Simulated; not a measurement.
## Collinear magnetic orders of GdIn3

Wanted: the moments of GdIn3 and the energy of each order that was tried.

Main program and level: unnamed code; PBEsol with U = 6 eV on Gd f; plane-wave spin-polarised DFT, collinear, default PAW files, self-consistent single point.

In doubt: couplings from runs with rigid moments are approximate, which bears on exchange couplings and what follows from them.

### 1. The starting structure

Symmetry: Pm-3m, No. 221, cubic system. Conventional cell: a = 4.639 Å, b = 4.639 Å, c = 4.639 Å, α = 90.00°, β = 90.00°, γ = 90.00°. Nearest to Gd lie 12 In at 3.28 Å. Nearest to In lie 4 Gd at 3.28 Å and 8 In at 3.28 Å. Farther neighbours are not listed.

Coordinates:

```cif
data_structure
_symmetry_space_group_name_H-M 'P 1'
_symmetry_Int_Tables_number 1
_cell_length_a 4.6393
_cell_length_b 4.6393
_cell_length_c 4.6393
_cell_angle_alpha 90.000
_cell_angle_beta 90.000
_cell_angle_gamma 90.000
_cell_volume 99.85
loop_
_atom_site_label
_atom_site_type_symbol
_atom_site_fract_x
_atom_site_fract_y
_atom_site_fract_z
_atom_site_occupancy
Gd1 Gd 0.00000 0.00000 0.00000 1
In2 In 0.50000 0.00000 0.50000 1
In3 In 0.00000 0.50000 0.50000 1
In4 In 0.50000 0.50000 0.00000 1
```

### 2. Order 1, typed as ferro +

The first start has every moment pointing the same way.

input.yaml reads:

```yaml
crystal:
  lattice:
    - [4.63934027, 0.0, 0.0]
    - [0.0, 4.63934027, 0.0]
    - [0.0, 0.0, 4.63934027]
  atoms:
    - { symbol: Gd, position: [0.0, 0.0, 0.0], spin: 7.0 }
    - { symbol: In, position: [0.5, 0.0, 0.5] }
    - { symbol: In, position: [0.0, 0.5, 0.5] }
    - { symbol: In, position: [0.5, 0.5, 0.0] }
magnetization:
  spin_polarized: true
kpoints:
  mp_grid: { grid: [8, 8, 8] }
hamiltonian:
  xc: pbesol
  hubbard: { sites: [{ species: Gd, l: f, u_eff: 6.0 }] }
scf:
  occupations: { method: fermi_dirac, width: 0.1 }
checkpoint:
  write: ground.run
  compress: false
  write_wavefunctions: false
  write_every: 100000
```

The run is started by

```
dft run input.yaml --threads 2 --pin off --max-ram 5120MiB --backend cpu --events-out ev --progress --plain --runs-dir out
```

Numbers of over 12 decimals in the logs are rounded to 6 here.

The log of the run:

```text
Gd: projections on atomic orbitals take those of the free atom [Kr 4d10] 4f7 5s2 5p6 5d1 6s2, of charge +0.00 (hamiltonian.pseudopotentials.projection_atoms); the dataset's partial waves leave at most 2.5e-4 of an orbital's norm unspanned inside its sphere
In: projections on atomic orbitals take those of the free atom [Kr] 4d10 5s2 5p1, of charge +0.00 (hamiltonian.pseudopotentials.projection_atoms); the dataset's partial waves leave at most 3.8e-6 of an orbital's norm unspanned inside its sphere
Engine: dft, aarch64-unknown-linux-gnu
Pseudopotentials: kind: paw
Pseudopotential: Gd, paw, valence charge 18, recommended cutoff 420 eV (normal), Gd.paw
Pseudopotential: In, paw, valence charge 13, recommended cutoff 420 eV (normal), In.paw
Functional definition: PBEsol
  exchange = pbesol_x
  correlation = pbesol_c
Crystal: 4 atoms, lattice volume = 99.855 Å³
Basis set: ecut = 420 eV, 1935 PW (Γ)
Bands: 39, of which v1, the nominal top of the filled ones, is band 29 counted from 1 (28 counted from 0)
Symmetry: 48 space group operations
Space group: Pm-3m (ITA 221), of the structure as read, at distance tolerance 4.6e-5 Å
Magnetic group: BNS 221.92 (UNI 1594), of the structure as read, at distance tolerance 4.6e-5 Å
k-points: 35 of 512
Non-local potential: Gd, projectors of the file, l = 0: 3, l = 1: 2, l = 2: 2, l = 3: 3
Non-local potential: In, projectors of the file, l = 0: 2, l = 1: 2, l = 2: 2, l = 3: 2
PAW form: soft (Blöchl's): semilocal exchange-correlation on the pseudo side does not see the compensation charge
PAW frozen core: Gd, regenerated for the run's functional, and the local potential with it (the file was generated under x = pbe(κ = 0.804, μ = 0.219515), c = pbe(β = 0.066725))
PAW frozen core: In, regenerated for the run's functional, and the local potential with it (the file was generated under x = pbe(κ = 0.804, μ = 0.219515), c = pbe(β = 0.066725))
PAW one-centre angular grid: Gd, 590 points (default); XC on 64 Gauss nodes
PAW one-centre angular grid: In, 590 points (default); XC on 64 Gauss nodes
Initial density: superposition of atomic densities (chi_scale 0.1, normalization cell, long waves kept (reshape's long-wave potential 0.00 eV rms))
Starting moments: Σ|m| = 7 μB on 1 of 4 sites
Initial wavefunctions: pseudopotential atomic-orbital guess
Functional: x = pbesol(κ = 0.804, μ = 0.123457), c = pbesol(β = 0.046)
SCF iter   1: F=—  HF=-25806.301330 eV  |F-HF|=—  |Δ(HF+E_count)|=         —  Δρ=2.74e-2 (↑2.27e-2 ↓2.74e-2)  dr2=3.39e0  dr2_m=2.15e-1  M=7.031 μB ∫|m|=7.224 μB  β_m=0.30  ethr=3.10e-3  ⟨swp⟩=6.3  Hψ=10517  notcnv=0
Mixer restart at iter 1: flushing history
preconditioner: auto → Kerker (q_TF=auto, 2.485 Å⁻¹)  [metal: Δε(μ)=0.016 eV  Ē_g=13.421 eV  σ=0.100 eV  W_gap=0.04  n_scr=26 (ndim 8)  ℏωp=27.6 eV  f_vac=0.000  D(μ)=2.57/eV (n_scr^D=18)]
spin=Collinear: Kerker preconditioning applied to the charge; magnetization (m = ρ↑ − ρ↓) channel mixes plain (no charge-response kernel on spin).
SCF iter   2: F=—  HF=-25805.833816 eV  |F-HF|=—  |Δ(HF+E_count)|=   4.68e-1  Δρ=2.33e-2 (↑1.54e-2 ↓2.33e-2)  dr2=1.65e0  dr2_m=1.61e-1  M=7.074 μB ∫|m|=7.252 μB  β_m=0.65  ethr=3.10e-3  ⟨swp⟩=2.0  Hψ=3719  notcnv=0  defer=16
SCF iter   3: F=—  HF=-25806.068995 eV  |F-HF|=—  |Δ(HF+E_count)|=   2.35e-1  Δρ=5.75e-3 (↑5.75e-3 ↓5.48e-3)  dr2=8.20e-2  dr2_m=1.82e-2  M=7.156 μB ∫|m|=7.321 μB  β_m=0.71  ethr=2.89e-3  ⟨swp⟩=2.5  Hψ=5409  notcnv=0  defer=16
SCF iter   4: F=—  HF=-25806.031526 eV  |F-HF|=—  |Δ(HF+E_count)|=   3.75e-2  Δρ=3.15e-3 (↑3.15e-3 ↓1.41e-3)  dr2=1.26e-2  dr2_m=3.62e-3  M=7.151 μB ∫|m|=7.307 μB  β_m=0.63  ethr=1.44e-4  ⟨swp⟩=3.1  Hψ=6281  notcnv=0  defer=19
SCF iter   5: F=—  HF=-25806.031217 eV  |F-HF|=—  |Δ(HF+E_count)|=   3.09e-4  Δρ=9.56e-4 (↑9.56e-4 ↓8.16e-4)  dr2=4.77e-3  dr2_m=1.62e-4  M=7.154 μB ∫|m|=7.310 μB  β_m=0.81  ethr=2.21e-5  ⟨swp⟩=2.0  Hψ=5190  notcnv=0  defer=25
SCF iter   6: F=—  HF=-25806.031129 eV  |F-HF|=—  |Δ(HF+E_count)|=   8.83e-5  Δρ=2.45e-4 (↑2.02e-4 ↓2.45e-4)  dr2=3.26e-4  dr2_m=8.33e-7  M=7.155 μB ∫|m|=7.309 μB  β_m=0.91  ethr=8.37e-6  ⟨swp⟩=2.0  Hψ=5366  notcnv=0  defer=25
SCF iter   7: F=—  HF=-25806.031056 eV  |F-HF|=—  |Δ(HF+E_count)|=   7.28e-5  Δρ=5.94e-5 (↑4.18e-5 ↓5.94e-5)  dr2=1.76e-5  dr2_m=4.06e-7  M=7.155 μB ∫|m|=7.308 μB  β_m=0.95  ethr=5.72e-7  ⟨swp⟩=2.0  Hψ=3082  notcnv=0  defer=25
SCF iter   8: F=—  HF=-25806.031055 eV  |F-HF|=—  |Δ(HF+E_count)|=   7.20e-7  Δρ=1.50e-5 (↑1.45e-5 ↓1.50e-5)  dr2=1.18e-6  dr2_m=1.39e-9  M=7.155 μB ∫|m|=7.308 μB  β_m=0.98  ethr=3.08e-8  ⟨swp⟩=2.0  Hψ=4727  notcnv=0  defer=25
SCF iter   9: F=—  HF=-25806.031055 eV  |F-HF|=—  |Δ(HF+E_count)|=   1.61e-7  Δρ=5.75e-6 (↑3.38e-6 ↓5.75e-6)  dr2=9.02e-8  dr2_m=6.82e-9  M=7.155 μB ∫|m|=7.308 μB  β_m=0.99  ethr=2.08e-9  ⟨swp⟩=2.1  Hψ=3432  notcnv=0  defer=25
SCF iter  10: F=-25806.031055 eV  HF=-25806.031055 eV  |F-HF|=3.11e-9  |Δ(HF+E_count)|=   5.80e-9  Δρ=7.80e-7 (↑7.80e-7 ↓6.44e-7)  dr2=2.09e-9  dr2_m=9.59e-12  M=7.155 μB ∫|m|=7.308 μB  ethr=1.58e-10  ⟨swp⟩=1.3  Hψ=7776  notcnv=0
SCF 1 converged in 10 iterations: F = -25806.031055 eV  dr2 = 2.09e-9
  greatest PAW one-centre occupation: 0.998 electrons in one spin orbital (limit 2), on the Gd atom at site 0 (counted from 0), in its partial waves of l = 0
SCF converged after 10 iterations
Magnetization: 7.1547 μB (32.0773 up, 24.9227 down)
Absolute magnetization: 7.3059 μB (∫|ρ↑−ρ↓|, with the PAW one-centre terms)
Spin contamination: 0.0461 ħ² per cell (⟨S²⟩ above its minimum at these occupations)
Per-site moments (μB) at R_I (Å): [(7.129756, 1.353210), (-0.014829, 1.353210), (-0.014829, 1.353210), (-0.014829, 1.353210)]
Free energy (F): -25806.031055 eV
Harris-Foulkes:  -25806.031055 eV  (|F-HF|=3.11e-9)
Internal energy: -25805.978836 eV  (E = F + TS)
E sigma→0 (E₀):  -25806.004945 eV
Entropy (-TS):   -0.052219 eV (-13.055 meV/atom)
Fermi energy:    12.230525 eV
--- Per-component energies (eV) ---
  E_band       = -52.228772
  E_kinetic    = 1134.776551
  E_local      = -5042.716640  (includes V_loc(G=0)·N_el)
  E_nonlocal   = 1389.631499
  E_hartree    = 2023.861848
  E_xc         = -875.722018
  E_vxc        = -556.598638  (∫ρ·V_xc dr)
  E_hubbard    = 0.059045  (on-site DFT+U / exact-exchange correction)
  E_vhub       = -20.916631  (the Hubbard potential's part of the band-sum identity)
  E_paw        = -18592.243759  (= ΣΔE_a)
  E_vpaw       = -1004.126489  (= ΣTr[D̂ρ^β])
  E_aug_tail   = 0.000077  (compensation charges beyond the density's cutoff)
  E_ewald      = -5844.994317
  E_core_change = 1.368878  (= ΣΔE_core)
  E_smearing   = -0.052219  (= −TS)
  E_closure    = -0.000000  (closes the sum)
  Σ components = -25806.031055   (vs F -25806.031055, Δ=0.00e0)
Occupation matrices written to <dir>
```

Wall time 10 s (2 threads of Arm Neoverse V1, shared host); peak memory 0.59 GiB.

Site moment by atom:

```tsv
atom	site moment (μB)
Gd1	7.13
In2	-0.01
In3	-0.01
In4	-0.01
```

The run ends ferromagnetic, with moments up to 7.13 μB.

### 3. Order 2, typed as antiferro q=(0,1/2,1/2) +−

Wavevectors q are in fractions of the reciprocal vectors of the first cell as typed.

Opposed moments come next; the k mesh has the same density, so that energies compare.

This order needs a doubled cell of 8 atoms.

input.yaml, the sections that differ from step 2:

```yaml
crystal:
  lattice:
    - [4.63934027, 0.0, 0.0]
    - [0.0, 9.27868054, 0.0]
    - [0.0, 4.63934027, 4.63934027]
  atoms:
    - { symbol: Gd, position: [0.0, 0.0, 0.0], spin: 7.0 }
    - { symbol: Gd, position: [0.0, 0.5, 0.0], spin: -7.0 }
    - { symbol: In, position: [0.5, 0.75, 0.5] }
    - { symbol: In, position: [0.5, 0.25, 0.5] }
    - { symbol: In, position: [0.0, 0.0, 0.5] }
    - { symbol: In, position: [0.0, 0.5, 0.5] }
    - { symbol: In, position: [0.5, 0.25, 0.0] }
    - { symbol: In, position: [0.5, 0.75, 0.0] }
kpoints:
  mp_grid: { grid: [8, 4, 8] }
# magnetization, hamiltonian, scf, checkpoint: as in step 2
```

The log of the run:

```text
[...]
Crystal: 8 atoms, lattice volume = 199.709 Å³
Basis set: ecut = 420 eV, 3891 PW (Γ)
Bands: 77, of which v1, the nominal top of the filled ones, is band 57 counted from 1 (56 counted from 0)
Symmetry: 16 space group operations
[...]
k-points: 45 of 256
[...]
Starting moments: Σ|m| = 14 μB on 2 of 8 sites
Starting magnetic order: antiferromagnet; a translation exchanges its spin sublattices: spin-degenerate at every k-point
[...]
SCF iter   1: F=—  HF=-51612.654894 eV  |F-HF|=—  |Δ(HF+E_count)|=         —  Δρ=2.53e-2 (↑2.53e-2 ↓2.53e-2)  dr2=6.83e0  dr2_m=4.40e-1  M=0.000 μB ∫|m|=14.645 μB  β_m=0.30  ethr=3.10e-3  ⟨swp⟩=6.5  Hψ=12911  notcnv=0  defer=2
[...]
SCF iter  10: F=-51612.095978 eV  HF=-51612.095978 eV  |F-HF|=3.13e-8  |Δ(HF+E_count)|=   3.86e-8  Δρ=1.38e-6 (↑1.38e-6 ↓1.38e-6)  dr2=1.51e-8  dr2_m=5.10e-11  M=0.000 μB ∫|m|=14.880 μB  ethr=8.77e-11  ⟨swp⟩=1.4  Hψ=9768  notcnv=0
SCF 1 converged in 10 iterations: F = -51612.095978 eV  dr2 = 1.51e-8
[...]
SCF converged after 10 iterations
Magnetization: 0.0000 μB (57.0000 up, 57.0000 down)
Absolute magnetization: 14.8908 μB (∫|ρ↑−ρ↓|, with the PAW one-centre terms)
[...]
Per-site moments (μB) at R_I (Å): [(7.187925, 1.353210), (-7.187925, 1.353210), (-6.410227759188471e-17, 1.353210), (6.410227759188464e-17, 1.353210), (1.7619022901557756e-15, 1.353210), (-1.7619022901557756e-15, 1.353210), (-2.3387994908112054e-16, 1.353210), (2.216957788996951e-16, 1.353210)]
Free energy (F): -51612.095978 eV
[...]
Internal energy: -51611.995442 eV  (E = F + TS)
E sigma→0 (E₀):  -51612.045710 eV
Entropy (-TS):   -0.100536 eV (-12.567 meV/atom)
Fermi energy:    12.225088 eV
[...]
Occupation matrices written to <dir>
```

Wall time 41 s (2 threads); peak memory 1.4 GiB.

Site moment by atom:

```tsv
atom	site moment (μB)
Gd1	7.19
Gd2	-7.19
In3	0.00
In4	0.00
In5	0.00
In6	0.00
In7	0.00
In8	0.00
```

The run ends antiferromagnetic, with moments up to 7.19 μB, 4.23 meV an atom below the first run in free energy.

### 4. Run 3 (antiferro q=(0,0,1/2) +−)

The density is converged from the given moments; the state reached depends on that start.

This order needs a doubled cell of 8 atoms.

This run holds the same structure in another cell (b 9.279 → 4.639 Å, c 6.561 → 9.279 Å, α 45.0 → 90.0°).

input.yaml, the sections that differ from step 3:

```yaml
crystal:
  lattice:
    - [4.63934027, 0.0, 0.0]
    - [0.0, 4.63934027, 0.0]
    - [0.0, 0.0, 9.27868054]
  atoms:
    - { symbol: Gd, position: [0.0, 0.0, 0.0], spin: 7.0 }
    - { symbol: Gd, position: [0.0, 0.0, 0.5], spin: -7.0 }
    - { symbol: In, position: [0.5, 0.0, 0.25] }
    - { symbol: In, position: [0.5, 0.0, 0.75] }
    - { symbol: In, position: [0.0, 0.5, 0.25] }
    - { symbol: In, position: [0.0, 0.5, 0.75] }
    - { symbol: In, position: [0.5, 0.5, 0.0] }
    - { symbol: In, position: [0.5, 0.5, 0.5] }
kpoints:
  mp_grid: { grid: [8, 8, 4] }
# magnetization, hamiltonian, scf, checkpoint: as in step 3
```

The log of the run:

```text
[...]
Crystal: 8 atoms, lattice volume = 199.709 Å³
Basis set: ecut = 420 eV, 3871 PW (Γ)
Bands: 77, of which v1, the nominal top of the filled ones, is band 57 counted from 1 (56 counted from 0)
[... 1 set-up line as in the run before ...]
[...]
k-points: 45 of 256
[...]
Starting moments: Σ|m| = 14 μB on 2 of 8 sites
[...]
Free energy (F): -51612.084662 eV
[...]
Internal energy: -51611.982651 eV  (E = F + TS)
E sigma→0 (E₀):  -51612.033656 eV
Entropy (-TS):   -0.102011 eV (-12.751 meV/atom)
Fermi energy:    12.221256 eV
[...]
Occupation matrices written to <dir>
[key lines of the parts left out:]
SCF converged after 10 iterations
Magnetization: 0.0000 μB (57.0000 up, 57.0000 down)
```

Run time: 36 s. Hardware: 2 threads; peak memory 1.4 GiB.

Site moment by atom:

```tsv
atom	site moment (μB)
Gd1	7.16
Gd2	-7.16
In3	0.00
In4	0.00
In5	0.00
In6	0.00
In7	0.00
In8	0.00
```

The run ends antiferromagnetic, with moments up to 7.16 μB, 2.82 meV an atom below the first run in free energy.

### 5. Order 4, typed as antiferro q=(1/2,1/2,1/2) +−

A self-consistent run from these starting moments shows which magnetic state they lead to.

This order needs a doubled cell of 8 atoms.

This run holds the same structure in another cell (a 4.639 → 9.279 Å, b 4.639 → 6.561 Å, c 9.279 → 6.561 Å, α 90.0 → 60.0°, β 90.0 → 45.0°, γ 90.0 → 45.0°).

input.yaml, the sections that differ from step 4:

```yaml
crystal:
  lattice:
    - [9.27868054, 0.0, 0.0]
    - [4.63934027, 4.63934027, 0.0]
    - [4.63934027, 0.0, 4.63934027]
  atoms:
    - { symbol: Gd, position: [0.0, 0.0, 0.0], spin: 7.0 }
    - { symbol: Gd, position: [0.5, 0.0, 0.0], spin: -7.0 }
    - { symbol: In, position: [0.0, 0.0, 0.5] }
    - { symbol: In, position: [0.5, 0.0, 0.5] }
    - { symbol: In, position: [0.5, 0.5, 0.5] }
    - { symbol: In, position: [0.0, 0.5, 0.5] }
    - { symbol: In, position: [0.0, 0.5, 0.0] }
    - { symbol: In, position: [0.5, 0.5, 0.0] }
kpoints:
  mp_grid: { grid: [4, 8, 8] }
# magnetization, hamiltonian, scf, checkpoint: as in step 4
```

The log of the run:

```text
[...]
Crystal: 8 atoms, lattice volume = 199.709 Å³
Basis set: ecut = 420 eV, 3839 PW (Γ)
Bands: 77, of which v1, the nominal top of the filled ones, is band 57 counted from 1 (56 counted from 0)
[... 1 set-up line as in the run before ...]
[...]
k-points: 19 of 256
[...]
Starting moments: Σ|m| = 14 μB on 2 of 8 sites
[...]
Free energy (F): -51612.071307 eV
[...]
Internal energy: -51611.968589 eV  (E = F + TS)
E sigma→0 (E₀):  -51612.019948 eV
Entropy (-TS):   -0.102718 eV (-12.840 meV/atom)
Fermi energy:    12.228932 eV
[...]
Occupation matrices written to <dir>
[key lines of the parts left out:]
SCF converged after 10 iterations
Magnetization: 0.0000 μB (57.0000 up, 57.0000 down)
```

Wall time 18 s (2 threads); peak memory 0.93 GiB; 35 s of CPU time.

The run ends antiferromagnetic, with moments up to 7.15 μB, 1.15 meV an atom below the first run in free energy.

### 6. Ranking

Lowest of the starts tried; no proof of the ground state. Ranking, by row:

```tsv
typed order	final state	order kept	energy over the lowest (meV an atom)	energy (meV a magnetic atom)	largest moment (μB)	net moment (μB a cell)	atoms
antiferro q=(0,1/2,1/2) +-	antiferromagnetic	yes	0	0	7.188	0	8
antiferro q=(0,0,1/2) +-	antiferromagnetic	yes	1.415	5.658	7.165	0	8
antiferro q=(1/2,1/2,1/2) +-	antiferromagnetic	yes	3.084	12.34	7.149	0	8
ferro +	ferromagnetic	yes	4.234	16.93	7.13	7.155	4
```

### 7. Check by the couplings

Couplings from a run on the lowest state (rigid moments), the nearest shells, then any above a tenth of the largest J:

```tsv
pair	distance (Å)	mean J (meV)	range within the shell (meV)
Gd–Gd	4.64	-0.593	0.098
Gd–Gd	6.56	-0.600	0
Gd–Gd	8.04	0.165	0
Gd–Gd	9.28	0.0107	0
```

With E = −Σ J e·e over ordered pairs, summed pair by pair out to 10.37 Å, the orders cost (meV a magnetic atom):

```tsv
typed order	self-consistent	from the couplings
antiferro q=(0,1/2,1/2) +-	0.0	0.0
antiferro q=(0,0,1/2) +-	5.7	4.8
antiferro q=(1/2,1/2,1/2) +-	12.3	10.5
ferro +	16.9	13.9
```

### 8. Summary of results

```
lowest state found                : antiferromagnetic (typed antiferro q=(0,1/2,1/2) +−)
largest site moment in that state : 7.19 μB
net moment a cell in that state   : 0 μB
next state                        : antiferromagnetic, 5.66 meV a magnetic atom higher
```

What this shows: Of the runs that finished, the antiferromagnetic state from the start «antiferro q=(0,1/2,1/2) +−» lies lowest, with moments up to 7.19 μB, 5.7 meV a magnetic atom below the next, another antiferromagnetic state. The moments on Gd change by no more than 1 % between the orders, so they keep their size. The couplings rank the orders as the self-consistent runs do; the largest miss is 3.05 meV, on an order at 16.9 meV.

To bear in mind: Only free energies at a smearing of 0.1 eV are compared; with states at the Fermi level the differences shift at zero width. Only 4 distinct end states were reached, which is no proof of the ground state: further patterns and wavevectors are not in the ranking. The cell is a computed entry of a database, at its computed volume; whether it is the phase that this substance takes at low temperature was not checked, so the results belong to this structure alone. The 4f shell is half filled, so it carries no orbital moment to first order.

[Logs and program files are shortened in this print: banners, set-up blocks, solver, clock and traceback lines can be left out without a mark of their own.]

[Logs are printed without paths, hosts, clocks, repeated set-up lines and the standing remarks that a program may print on its own settings, such as how far it seeks lower states.]

[Hosts, paths, dates, database ids (printed as entryN), source tags and the programs' standing remarks are cut or masked in the printed files.]

[Where a cell is said to come from a database of computed structures, the database is the Materials Project.]
